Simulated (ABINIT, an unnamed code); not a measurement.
# Sr2GaSbO6 (Fm-3m): G0W0 with ABINIT, start to end, part 3 of 3

Wanted: ground state, empty states, screening and self-energy for Sr2GaSbO6 (Fm-3m).

ABINIT 10.8.3; LDA and many-body steps on it, plane waves. Known limits of the many-body steps: not at the basis limit; no spin-orbit coupling; coarse k mesh.

So far. Step 4 (Empty states on the mesh, 2×2×2 mesh, 280 bands): On this mesh the gap is 0.559 eV. Step 5 (Screening, 2×2×2 mesh, 256 bands, screening to 176.9 eV): Local fields lower ε∞ by 6 %. On a Γ-centred mesh this coarse the value itself is usually too large, while a short band sum pulls it down.

## 6. Self-energy, 2×2×2 mesh, 256 bands, screening to 176.9 eV

The self-energy is evaluated for the states that the input lists, and the levels follow from it, in one-shot runs by the linearised quasiparticle equation.

This step: G0W0 on LDA, plane waves, norm-conserving pseudopotentials.

run.abi

```
acell 3*1.0 Angstrom
rprim 
  -0.000000000000 3.988719000000 3.988719000000
  3.988719000000 0.000000000000 3.988719000000
  3.988719000000 3.988719000000 0.000000000000
ntypat 4
znucl 38 31 51 8
natom 10
typat 1 1 2 3 4 4 4 4 4 4
xred 
  0.250000000000 0.250000000000 0.250000000000
  0.750000000000 0.750000000000 0.750000000000
  0.000000000000 0.000000000000 0.000000000000
  0.500000000000 0.500000000000 0.500000000000
  0.749888000000 0.250112000000 0.749888000000
  0.250112000000 0.250112000000 0.749888000000
  0.749888000000 0.749888000000 0.250112000000
  0.749888000000 0.250112000000 0.250112000000
  0.250112000000 0.749888000000 0.250112000000
  0.250112000000 0.749888000000 0.749888000000
pp_dirpath "pseudos"
pseudos "Sr.upf, Ga.upf, Sb.upf, O.upf"
ecut 45
ngkpt 2 2 2
nshiftk 1
shiftk 0 0 0
kptopt 1
chksymbreak 0
istwfk *1
occopt 1
irdwfk 1
optdriver 4
nband 256
gwcalctyp 0
ecutsigx 45
symsigma 1
nkptgw 1
kptgw 
  0.0000000000 0.0000000000 0.0000000000
bdgw 
  48 53
ecuteps 6.5
irdscr 1
ppmodel 1
indata_prefix "in"
outdata_prefix "out"
tmpdata_prefix "tmp"
```

On the command line:

```bash
$ OMP_NUM_THREADS=1 mpirun -n 4 abinit run.abi > log
```

Numbers of over 12 decimals in the logs are rounded to 6 here.

The log of the run:

```text
.Version 10.8.3 of ABINIT. v10.8.2 released Aug 2026.

 Symmetries : space group Fm -3 m (#225); Bravais cF (face-center cubic)
[... echo of the input left out ...]
== DATASET  1 ==================================================================
-   mpi_nproc: 4, omp_nthreads: 1 (-1 if OMP is not activated)

--- !DatasetInfo
iteration_state: {dtset: 1, }
dimensions: {natom: 10, nkpt: 3, mband: 256, nsppol: 1, nspinor: 1, nspden: 1, mpw: 12390, }
cutoff_energies: {ecut:  45.0, pawecutdg:  -1.0, }
electrons: {nelect:   1.00000000E+02, charge:   0.00000000E+00, occopt:   1.00000000E+00, tsmear:   1.00000000E-02, }

 SIGMA: Calculation of the GW corrections

 Based on a program developped by R.W. Godby, V. Olevano, G. Onida, and L. Reining.
 Incorporated in ABINIT by V. Olevano, G.-M. Rignanese, and M. Torrent.
.Using double precision arithmetic ; gwpc =  8

[... cell and pseudopotentials left out ...]
--------------------------------------------------------------------------------

 ==== K-mesh for the wavefunctions ====
 Number of points in the irreducible wedge :     3
[... list of points left out ...]
 Together with 48 symmetry operations and time-reversal symmetry
 yields     8 points in the full Brillouin Zone.

 ==== Q-mesh for screening function ====
 Number of points in the irreducible wedge :     3
[... list of points left out ...]
 Together with 48 symmetry operations and time-reversal symmetry
 yields     8 points in the full Brillouin Zone.

 vcoul_init : cutoff-mode = AUXILIARY_FUNCTION
 q-points for optical limit:   1
     1)      0.000010    0.000020    0.000030
 setmesh: FFT mesh size selected  =    72x   72x   72
          total number of points  =       373248

 Number of electrons calculated from density =  100.0000; Expected =  100.0000
 average of density, n =  0.116754
 r_s =    1.2692
 omega_plasma =   32.9604 [eV]

 === KS Band Gaps ===
  >>>> For spin  1
   Minimum direct gap =   0.5593 [eV], located at k-point      :   0.0000  0.0000  0.0000
   Fundamental gap    =   0.5593 [eV], Top of valence bands at :   0.0000  0.0000  0.0000
                                       Bottom of conduction at :   0.0000  0.0000  0.0000
 SIGMA fundamental parameters:
 PLASMON POLE MODEL  1
 number of plane-waves for SigmaX                12339
 number of plane-waves for SigmaC and W            645
 number of plane-waves for wavefunctions         12339
 number of bands                                   256
 number of independent spin polarizations            1
 number of spinorial components                      1
 number of k-points in IBZ                           3
 number of q-points in IBZ                           3
 number of symmetry operations                      48
 number of k-points in BZ                            8
 number of q-points in BZ                            8
 number of frequencies for dSigma/dE                 9
 frequency step for dSigma/dE [eV]                0.25
 number of omega for Sigma on real axis              0
 max omega for Sigma on real axis  [eV]           0.00
 zcut for avoiding poles [eV]                     0.10

 EPSILON^-1 parameters (SCR file):
 dimension of the eps^-1 matrix on file            645
 dimension of the eps^-1 matrix used               645
 number of plane-waves for wavefunctions         12339
 number of bands                                   256
 number of q-points in IBZ                           3
 number of frequencies                               2
 number of real frequencies                          1
 number of imag frequencies                          1

 matrix elements of self-energy operator (all in [eV])

 Perturbative Calculation

--- !SelfEnergy_ee
iteration_state: {dtset: 1, }
kpoint     : [   0.000,    0.000,    0.000, ]
spin       : 1
KS_gap     :    0.559
QP_gap     :    2.295
Delta_QP_KS:    1.735
data: !SigmaeeData |
     Band     E0 <VxcDFT>   SigX SigC(E0)      Z dSigC/dE  Sig(E)    E-E0       E
       48   6.461 -19.941 -25.149   4.990   0.785  -0.274 -20.112  -0.171   6.289
       49   6.461 -19.941 -25.149   4.990   0.785  -0.274 -20.112  -0.171   6.289
       50   6.461 -19.941 -25.149   4.990   0.785  -0.274 -20.112  -0.171   6.289
       51   7.020 -17.718 -12.803  -3.029   0.829  -0.206 -16.154   1.564   8.584
       52  11.720 -10.800  -5.228  -4.018   0.857  -0.167  -9.468   1.332  13.052
       53  11.720 -10.800  -5.228  -4.018   0.857  -0.167  -9.468   1.332  13.052

== END DATASET(S) ==============================================================
================================================================================

 -outvars: echo values of variables after computation  --------
           etotal      0.0000000000E+00
            nband         256
             nkpt           3
          spgroup         225
 [... the other variables as echoed above ...]

 Calculation completed.
```

Numbers from this step:

```yaml
g0w0_gap_on_the_points_computed: 2.295 eV
starting_gap_on_the_mesh: 0.5595 eV
k_of_the_valence_top: 0, 0, 0
k_of_the_conduction_bottom: 0, 0, 0
z_at_the_valence_top: 0.785
z_at_the_conduction_bottom: 0.829
least_direct_g0w0_gap_on_the_computed_points: 2.295 eV
```

The gap on the mesh goes from 0.56 eV to 2.29 eV, a correction of +1.74 eV.

Limits: finite bands, cutoff and mesh; no spin-orbit coupling; coarse k mesh. v1 is the top filled band, c1 the lowest empty one. The levels before and after the correction (eV, zero at the valence-band top of each column):

```csv
,conduction bottom,valence top
Kohn-Sham,0.56,0.00
G0W0,2.29,0.00
```

```csv
,level,energy (eV)
Kohn-Sham,Γ v3-v1,0.000
Kohn-Sham,Γ c1,0.559
Kohn-Sham,Γ c2-c3,5.260
G0W0,Γ v3-v1,0.000
G0W0,Γ c1,2.295
G0W0,Γ c2-c3,6.763
```

## 8. What came out

```
LDA gap              : 0.56 eV, direct
G0W0 gap on the mesh : 2.29 eV
GW settings          : 2×2×2 mesh, 256 bands, screening to 176.9 eV, Godby-Needs plasmon pole
known limits         : not at the basis limit; no spin-orbit coupling; coarse k mesh
```

In words: G0W0 moves the gap on the mesh from 0.56 eV to 2.29 eV (+1.74 eV), with Z of 0.79 and 0.83 at the edges. Local fields lower the RPA ε∞ on this mesh from 10.08 to 9.44; a Γ-centred mesh this coarse tends to raise both, most where the direct gap is narrow, while a short band sum lowers them. Only 1 of the mesh's irreducible points was corrected, so a valley elsewhere could overtake. Bands and cutoff are finite, so the gap is not at the basis limit. The miss can reach some tenths of an eV and take either sign; the mesh is an error of its own. In the G0W0 run levels were corrected at 1 k point alone, so a gap called «on the mesh» is the least over those, and an edge elsewhere would be missed. The 2×2×2 mesh is coarse for this cell, which bears on the long-range parts of exchange and screening. The many-body steps are scalar-relativistic: spin-orbit coupling is not in them.

[Paths, hosts, dates, memory and timing lines, banners, echoed tables and standing remarks are left out of the program output.]

[Logs are printed without paths, hosts, clocks, repeated set-up lines and the standing remarks that a program may print on its own settings, such as how far it seeks lower states.]

[Runs of the session that timed out or met a known fault of the program may be left out.]

[Hosts, paths, dates, database ids (printed as entryN), source tags and the programs' standing remarks are cut or masked in the printed files.]

[G0W0 gaps are taken among the corrected bands and points alone; a level outside them can change the order at an edge.]

[Where the unnamed code stands beside ABINIT at settings called matched, ABINIT's density can come from a denser mesh and the files from another edition; pairs whose starting gaps differed by over 0.03 eV were left out, so agreement reads better than it is.]
